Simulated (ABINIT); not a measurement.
# Ta (Im-3m): electron-phonon coupling, part 3 of 5

Aim: phonons of metallic Ta (Im-3m) and how strongly they couple to the electrons.

ABINIT 10.8.3; DFT LDA, scalar-relativistic, plane waves, PseudoDojo norm-conserving pseudopotentials.

So far. Step 3 (Relaxing the cell and atoms): The volume changes by -5.3 % in this run and stands -5.3 % from the first cell. Step 4 (Ground state): The cell stands at -0.59 GPa: the relaxation ran with a smoothed and higher cutoff, and the difference is a stress of the finite basis. The relaxed cell has a = 3.243 Å (conventional setting).

### Step 7. Interpolated phonon bands

anaddb transforms the dynamical matrices to force constants and back along the path; points of the mesh come back as solved, but for the sum rule and, in polar crystals, the LO-TO term at Γ; the rest is interpolation.

The input, anaddb.abi:

```
ddb_filepath "all_DDB"
output_file "anaddb.abo"
outdata_prefix "anaddb"
ifcflag 1
ngqpt 4 4 4
nqshft 1
q1shft 0.0 0.0 0.0
asr 1
chneut 0
dipdip 0
dipquad 0
quadquad 0
enunit 0
eivec 0
nph1l 62
qph1l 
    0.0 0.0 0.0 1.0
    0.05 -0.05 0.05 1.0
    0.1 -0.1 0.1 1.0
    0.15 -0.15 0.15 1.0
    0.2 -0.2 0.2 1.0
    0.25 -0.25 0.25 1.0
    0.3 -0.3 0.3 1.0
    0.35 -0.35 0.35 1.0
    0.4 -0.4 0.4 1.0
    0.45 -0.45 0.45 1.0
    0.5 -0.5 0.5 1.0
    0.45 -0.45 0.5 1.0
    0.4 -0.4 0.5 1.0
    0.35 -0.35 0.5 1.0
    0.3 -0.3 0.5 1.0
    0.25 -0.25 0.5 1.0
    0.2 -0.2 0.5 1.0
    0.15 -0.15 0.5 1.0
    0.1 -0.1 0.5 1.0
    0.05 -0.05 0.5 1.0
    0.0 0.0 0.5 1.0
    0.0 0.0 0.45 1.0
    0.0 0.0 0.4 1.0
    0.0 0.0 0.35 1.0
    0.0 0.0 0.3 1.0
    0.0 0.0 0.25 1.0
    0.0 0.0 0.2 1.0
    0.0 0.0 0.15 1.0
    0.0 0.0 0.1 1.0
    0.0 0.0 0.05 1.0
    0.0 0.0 0.0 1.0
    0.025 0.025 0.025 1.0
    0.05 0.05 0.05 1.0
    0.075 0.075 0.075 1.0
    0.1 0.1 0.1 1.0
    0.125 0.125 0.125 1.0
    0.15 0.15 0.15 1.0
    0.175 0.175 0.175 1.0
    0.2 0.2 0.2 1.0
    0.225 0.225 0.225 1.0
    0.25 0.25 0.25 1.0
    0.275 0.175 0.275 1.0
    0.3 0.1 0.3 1.0
    0.325 0.025 0.325 1.0
    0.35 -0.05 0.35 1.0
    0.375 -0.125 0.375 1.0
    0.4 -0.2 0.4 1.0
    0.425 -0.275 0.425 1.0
    0.45 -0.35 0.45 1.0
    0.475 -0.425 0.475 1.0
    0.5 -0.5 0.5 1.0
    0.25 0.25 0.25 1.0
    0.225 0.225 0.275 1.0
    0.2 0.2 0.3 1.0
    0.175 0.175 0.325 1.0
    0.15 0.15 0.35 1.0
    0.125 0.125 0.375 1.0
    0.1 0.1 0.4 1.0
    0.075 0.075 0.425 1.0
    0.05 0.05 0.45 1.0
    0.025 0.025 0.475 1.0
    0.0 0.0 0.5 1.0
```

The input, mrgddb.in:

```
all_DDB
merged
8
dfpt_gammao_DDB
dfpt_qo_DS1_DDB
dfpt_qo_DS2_DDB
dfpt_qo_DS3_DDB
dfpt_qo_DS4_DDB
dfpt_qo_DS5_DDB
dfpt_qo_DS6_DDB
dfpt_qo_DS7_DDB
```

Run with:

```bash
$ mrgddb < mrgddb.in > mrgddb.log
$ OMP_NUM_THREADS=1 anaddb anaddb.abi > anaddb.log
```

Numbers of over 12 decimals in the logs are rounded to 6 here.

anaddb.abo, the main output file:

```text
[banners, grids, parts of the stress and lines that vanish by symmetry left out]
-outvars_anaddb: echo values of input variables ----------------------

 Flags :
[...]
Phonon wavevector (reduced coordinates) :  0.00000  0.00000  0.00000
 Phonon energies in Hartree :
[...]
Phonon frequencies in cm-1    :
-  0.000000E+00  0.000000E+00  0.000000E+00
[...]
Phonon wavevector (reduced coordinates) :  0.05000 -0.05000  0.05000
 Phonon energies in Hartree :
[...]
Phonon frequencies in cm-1    :
-  8.847766E+00  8.847766E+00  4.453184E+01
[...]
Phonon wavevector (reduced coordinates) :  0.10000 -0.10000  0.10000
 Phonon energies in Hartree :
[...]
Phonon frequencies in cm-1    :
-  2.356389E+01  2.356389E+01  8.679209E+01
[...]
Phonon wavevector (reduced coordinates) :  0.15000 -0.15000  0.15000
 Phonon energies in Hartree :
[...]
Phonon frequencies in cm-1    :
-  4.575099E+01  4.575099E+01  1.222177E+02
  Phonon wavevector (reduced coordinates) :  0.20000 -0.20000  0.20000
 Phonon energies in Hartree :
[...]
Phonon frequencies in cm-1    :
-  7.381022E+01  7.381022E+01  1.450513E+02
  Phonon wavevector (reduced coordinates) :  0.25000 -0.25000  0.25000
 Phonon energies in Hartree :
[...]
Phonon frequencies in cm-1    :
-  1.040504E+02  1.040504E+02  1.524807E+02
  Phonon wavevector (reduced coordinates) :  0.30000 -0.30000  0.30000
 Phonon energies in Hartree :
[...]
Phonon frequencies in cm-1    :
-  1.318742E+02  1.318742E+02  1.490324E+02
  Phonon wavevector (reduced coordinates) :  0.35000 -0.35000  0.35000
 Phonon energies in Hartree :
[...]
Phonon frequencies in cm-1    :
-  1.468309E+02  1.534333E+02  1.534333E+02
  Phonon wavevector (reduced coordinates) :  0.40000 -0.40000  0.40000
 Phonon energies in Hartree :
[...]
Phonon frequencies in cm-1    :
-  1.553223E+02  1.670912E+02  1.670912E+02
  Phonon wavevector (reduced coordinates) :  0.45000 -0.45000  0.45000
 Phonon energies in Hartree :
[...]
Phonon frequencies in cm-1    :
-  1.691150E+02  1.737675E+02  1.737675E+02
  Phonon wavevector (reduced coordinates) :  0.50000 -0.50000  0.50000
 Phonon energies in Hartree :
[...]
Phonon frequencies in cm-1    :
-  1.756210E+02  1.756210E+02  1.756210E+02
  Phonon wavevector (reduced coordinates) :  0.45000 -0.45000  0.50000
 Phonon energies in Hartree :
[...]
Phonon frequencies in cm-1    :
-  1.725778E+02  1.743371E+02  1.747583E+02
  Phonon wavevector (reduced coordinates) :  0.40000 -0.40000  0.50000
 Phonon energies in Hartree :
[...]
Phonon frequencies in cm-1    :
-  1.638676E+02  1.707461E+02  1.722801E+02
  Phonon wavevector (reduced coordinates) :  0.35000 -0.35000  0.50000
 Phonon energies in Hartree :
[...]
Phonon frequencies in cm-1    :
-  1.507518E+02  1.656053E+02  1.684987E+02
[...]
Phonon wavevector (reduced coordinates) :  0.17500  0.17500  0.32500
 Phonon energies in Hartree :
[...]
Phonon frequencies in cm-1    :
-  1.128278E+02  1.304474E+02  1.512141E+02
  Phonon wavevector (reduced coordinates) :  0.15000  0.15000  0.35000
 Phonon energies in Hartree :
[...]
Phonon frequencies in cm-1    :
-  1.073413E+02  1.295506E+02  1.540384E+02
  Phonon wavevector (reduced coordinates) :  0.12500  0.12500  0.37500
 Phonon energies in Hartree :
[...]
Phonon frequencies in cm-1    :
-  1.035559E+02  1.303350E+02  1.555134E+02
  Phonon wavevector (reduced coordinates) :  0.10000  0.10000  0.40000
 Phonon energies in Hartree :
[...]
Phonon frequencies in cm-1    :
-  1.015108E+02  1.329557E+02  1.559036E+02
  Phonon wavevector (reduced coordinates) :  0.07500  0.07500  0.42500
 Phonon energies in Hartree :
[...]
Phonon frequencies in cm-1    :
-  1.008682E+02  1.368092E+02  1.555790E+02
  Phonon wavevector (reduced coordinates) :  0.05000  0.05000  0.45000
 Phonon energies in Hartree :
[...]
Phonon frequencies in cm-1    :
-  1.010510E+02  1.407952E+02  1.549511E+02
  Phonon wavevector (reduced coordinates) :  0.02500  0.02500  0.47500
 Phonon energies in Hartree :
[...]
Phonon frequencies in cm-1    :
-  1.014559E+02  1.437535E+02  1.543963E+02
  Phonon wavevector (reduced coordinates) :  0.00000  0.00000  0.50000
 Phonon energies in Hartree :
[...]
Phonon frequencies in cm-1    :
-  1.016438E+02  1.448410E+02  1.541795E+02
-
```

Elapsed: 0.64 s, on 1 thread of Intel Xeon Platinum 8375C at 2.90GHz (Ice Lake), shared host.

Read from the output:

| Item | Value |
| --- | --- |
| lowest frequency on the path | 0 cm⁻¹ |

Anaddb. The phonon branches at the labelled points (cm⁻¹):

| point | branch 1 | branch 2 | branch 3 |
| --- | --- | --- | --- |
| Γ | 0 | 0 | 0 |
| halfway | 104 | 104 | 152 |
| H | 176 | 176 | 176 |
| halfway | 120 | 155 | 159 |
| N | 102 | 145 | 154 |
| halfway | 68 | 74 | 117 |
| Γ | 0 | 0 | 0 |
| halfway | 68 | 68 | 145 |
| P | 134 | 134 | 134 |
| halfway | 112 | 148 | 148 |
| H | 176 | 176 | 176 |
| jump to P | 134 | 134 | 134 |
| halfway | 104 | 130 | 156 |
| N | 102 | 145 | 154 |

The phonon branches as a text plot (rows in cm⁻¹):

```
    172 |          *****                                ***
    165 |         *   ***                    *         *
    157 |         *     *** **              * *       * *    ****
    150 |     ****     *  **  **               *     *      *
    143 |    *              *** *          *     ****  *   *   **
    135 |       *       *                       *          *  *
    128 |                      *               *      *    ***
    121 |   *            *       *        *      *
    113 |                       *             *   *  *      *
    106 |     **          *                        **        *
     99 |                  *****  *      *   *                ***
     91 |                       *
     84 |  *                                *
     77 |    *                   * *
     70 |                        *         *
     62 |                               *
     55 |                         * *     *
     48 | * *
     40 |                          *     *
     33 |                          **  **
     26 |  *                         *
     18 |                           ** *
     11 | *
      4 |*                           **
         Γ           H       N        Γ         P        H|P    N
```

All branches are real along the path.

### Step 8. Density of states

Sums over the zone need many more wavevectors than were solved, so the interpolation is sampled on a dense mesh.

The input, anaddb.abi:

```
ddb_filepath "all_DDB"
output_file "anaddb.abo"
outdata_prefix "anaddb"
ifcflag 1
ngqpt 4 4 4
nqshft 1
q1shft 0.0 0.0 0.0
asr 1
chneut 0
dipdip 0
dipquad 0
quadquad 0
prtdos 2
ng2qpt 20 20 20
dosdeltae 4.5563e-06
ntemper 11
temperinc 100.0
tempermin 0.0
```

Run with:

```bash
$ OMP_NUM_THREADS=1 anaddb anaddb.abi > anaddb.log
```

anaddb.abo, the main output file:

```text
[banners, grids, parts of the stress and lines that vanish by symmetry left out]
-outvars_anaddb: echo values of input variables ----------------------

 Flags :
     ifcflag         1
 Miscellaneous information :
         asr         1
      chneut         0
 Interatomic Force Constants Inputs :
      dipdip         0
     dipquad         0
    quadquad         0
      ifcana         0
      ifcout         0
 Description of grid 1 :
        brav         1
       ngqpt         4         4         4
      nqshft         1
      q1shft
                     0.00000000E+00  0.00000000E+00  0.00000000E+00
 Phonon DOS information :
   dosdeltae  4.55630000E-06
    dossmear  4.55633525E-06
 Description of grid 2 (Fourier interp. or BZ sampling):
      ng2qpt        20        20        20
      ngrids         4
      q2shft         0.00000000E+00  0.00000000E+00  0.00000000E+00

================================================================================

 read the DDB information and perform some checks

  ==== Info on the Cryst% object ====
 Real(R)+Recip(G) space primitive vectors, cartesian coordinates (Bohr,Bohr^-1):
 R(1)= -3.0643429  3.0643429  3.0643429  G(1)=  0.0000000  0.1631671  0.1631671
 R(2)=  3.0643429 -3.0643429  3.0643429  G(2)=  0.1631671  0.0000000  0.1631671
 R(3)=  3.0643429  3.0643429 -3.0643429  G(3)=  0.1631671  0.1631671  0.0000000
 Unit cell volume ucvol=  1.1509914E+02 bohr^3
 Angles (23,13,12)=  1.09471221E+02  1.09471221E+02  1.09471221E+02 degrees
 Time-reversal symmetry is present
 Reduced atomic positions [iatom, xred, symbol]:
    1)    0.0000000  0.0000000  0.0000000  Ta

 DDB file with 8 blocks has been read.

================================================================================

 Calculation of the interatomic forces

       Homogeneous q point set in the B.Z.
 Grid q points  :       64
  1)   0.00000000E+00  0.00000000E+00  0.00000000E+00
  2)   2.50000000E-01  0.00000000E+00  0.00000000E+00
  3)   5.00000000E-01  0.00000000E+00  0.00000000E+00
  4)  -2.50000000E-01  0.00000000E+00  0.00000000E+00
  5)   0.00000000E+00  2.50000000E-01  0.00000000E+00
  6)   2.50000000E-01  2.50000000E-01  0.00000000E+00
  7)   5.00000000E-01  2.50000000E-01  0.00000000E+00
  8)  -2.50000000E-01  2.50000000E-01  0.00000000E+00
  9)   0.00000000E+00  5.00000000E-01  0.00000000E+00
 10)   2.50000000E-01  5.00000000E-01  0.00000000E+00
 11)   5.00000000E-01  5.00000000E-01  0.00000000E+00
 12)  -2.50000000E-01  5.00000000E-01  0.00000000E+00
 13)   0.00000000E+00 -2.50000000E-01  0.00000000E+00
 14)   2.50000000E-01 -2.50000000E-01  0.00000000E+00
[...]
58)   2.50000000E-01  5.00000000E-01 -2.50000000E-01
 59)   5.00000000E-01  5.00000000E-01 -2.50000000E-01
 60)  -2.50000000E-01  5.00000000E-01 -2.50000000E-01
 61)   0.00000000E+00 -2.50000000E-01 -2.50000000E-01
 62)   2.50000000E-01 -2.50000000E-01 -2.50000000E-01
 63)   5.00000000E-01 -2.50000000E-01 -2.50000000E-01
 64)  -2.50000000E-01 -2.50000000E-01 -2.50000000E-01

 The interatomic forces have been obtained

================================================================================

 Calculation of phonon density of states

 Average speed of sound partial sums:     0.1037640056E-02 (at units)
-                                   =           2.2700 [km/s]

 Debye frequency from partial sums:     0.8314568100E-03 (Ha)
-                                 =     0.5470723004E+01 (THz)
-Debye temperature from partial sums:     0.2625532948E+03 (K)

 Average speed of sound:     0.6241482894E-03 (at units)
-                      =           1.3654 [km/s]

 Debye frequency from DOS:     0.5001275180E-03 (Ha)
-                        =     0.3290680989E+01 (THz)
-Debye temperature from DOS:     0.1579277794E+03 (K)

-
```

It took 0.74 s on 1 thread.

Numbers from this step:

| Item | Value |
| --- | --- |
| share of modes beyond 3i cm⁻¹ on the dense interpolated mesh | 0 |
| zero-point energy per atom | 22.34 meV |
| heat capacity at 300 K | 24.22 J/(mol atoms K) |
| vibrational entropy at 300 K | 40.40 J/(mol atoms K) |

The phonon density of states has structure finer than the step of the table below, so its rows give means over 10 cm⁻¹, whole bins alone (the curve runs from -30 to 206 cm⁻¹). Peaks (cm⁻¹: height): 100.0: 0.0588, 153.0: 0.121.

Tetrahedra. The phonon density of states by wavenumber; means over each step:

wavenumber (cm⁻¹), phonon density of states (1/cm⁻¹/cell) and a bar:
```
      -10      0.000 
        0      0.000 
       10      0.000 
       20      0.002 #
       30      0.002 #
       40      0.004 ##
       50      0.005 ###
       60      0.007 ####
       70      0.010 #####
       80      0.013 #######
       90      0.020 ###########
      100      0.041 ######################
      110      0.024 #############
      120      0.020 ###########
      130      0.026 ##############
      140      0.026 ##############
      150      0.056 ##############################
      160      0.038 ####################
      170      0.005 ###
      180      0.000 
      190      0.000
```

Harmonic thermodynamic functions per atom, summed over the density of states scaled to three modes an atom; melting is ignored. Thermodynamic functions:

| T (K) | F_vib (meV/atom) | S (J/mol-atom/K) | C_V (J/mol-atom/K) |
| --- | --- | --- | --- |
| 0 | 22.34 | 0 | 0 |
| 50 | 21.55 | 5.088 | 10.49 |
| 100 | 16.12 | 15.68 | 19.38 |
| 200 | -8.6 | 30.74 | 23.35 |
| 300 | -45.77 | 40.4 | 24.22 |
| 400 | -91.45 | 47.42 | 24.53 |
| 500 | -143.5 | 52.91 | 24.68 |
| 600 | -200.8 | 57.42 | 24.76 |
| 700 | -262.3 | 61.24 | 24.81 |
| 800 | -327.5 | 64.55 | 24.84 |
| 900 | -396 | 67.48 | 24.86 |
| 1000 | -467.3 | 70.1 | 24.88 |

At 300 K the heat capacity has reached 97 % of the Dulong-Petit value.

### Step 9. Levels on a dense mesh

The coupling is a sum over pairs of states at the Fermi level and needs a much denser mesh than the density does.

The input, nscf.abi:

```
# bands on a dense mesh
iscf -2
getden_filepath "gso_DEN"
tolwfr 1.0d-16
nbdbuf 2
prtwf 1

# basis, mesh and filling
ecut 25.0
ngkpt 24 24 24
nshiftk 1
shiftk 0.0 0.0 0.0
istwfk *1
occopt 7
tsmear 0.01
nband 12
nstep 100
diemac 1000000.0
prtebands 0
prtgsr 0

# cell and atoms
acell 3*1.0 Angstrom
rprim 
    -1.621580444 1.621580444 1.621580444
    1.621580444 -1.621580444 1.621580444
    1.621580444 1.621580444 -1.621580444
ntypat 1
znucl 73
natom 1
typat 1
xred 
    0.0 0.0 0.0
pp_dirpath "./pseudo"
pseudos "Ta.upf"
```

Run with:

```bash
$ OMP_NUM_THREADS=1 mpirun -n 4 abinit nscf.abi > nscf.log
```

nscf.abo, the main output file:

```text
[banners, grids, parts of the stress and lines that vanish by symmetry left out]
- input  file    -> nscf.abi
- output file    -> nscf.abo
- root for input  files -> nscfi
[...]
Symmetries : space group Im -3 m (#229); Bravais cI (body-center cubic)
[...]
mpw =         712          nfft =       13824          nkpt =         413
[...]
== DATASET  1 ==================================================================
[...]
cutoff_energies: {ecut:  25.0, pawecutdg:  -1.0, }
[...]
-outvars: echo values of variables after computation
            acell      1.8897261259E+00  1.8897261259E+00  1.8897261259E+00 Bohr
================================================================================
```

Elapsed: 20 s, on 4 MPI ranks.

[end of part 3 of 5]

[Host names and launcher messages were left out of these logs when they were recorded.]

[Logs are printed without paths, hosts, clocks, repeated set-up lines and the standing remarks that a program may print on its own settings, such as how far it seeks lower states.]

[Hosts, paths, dates, database ids (printed as entryN), source tags and the programs' standing remarks are cut or masked in the printed files.]
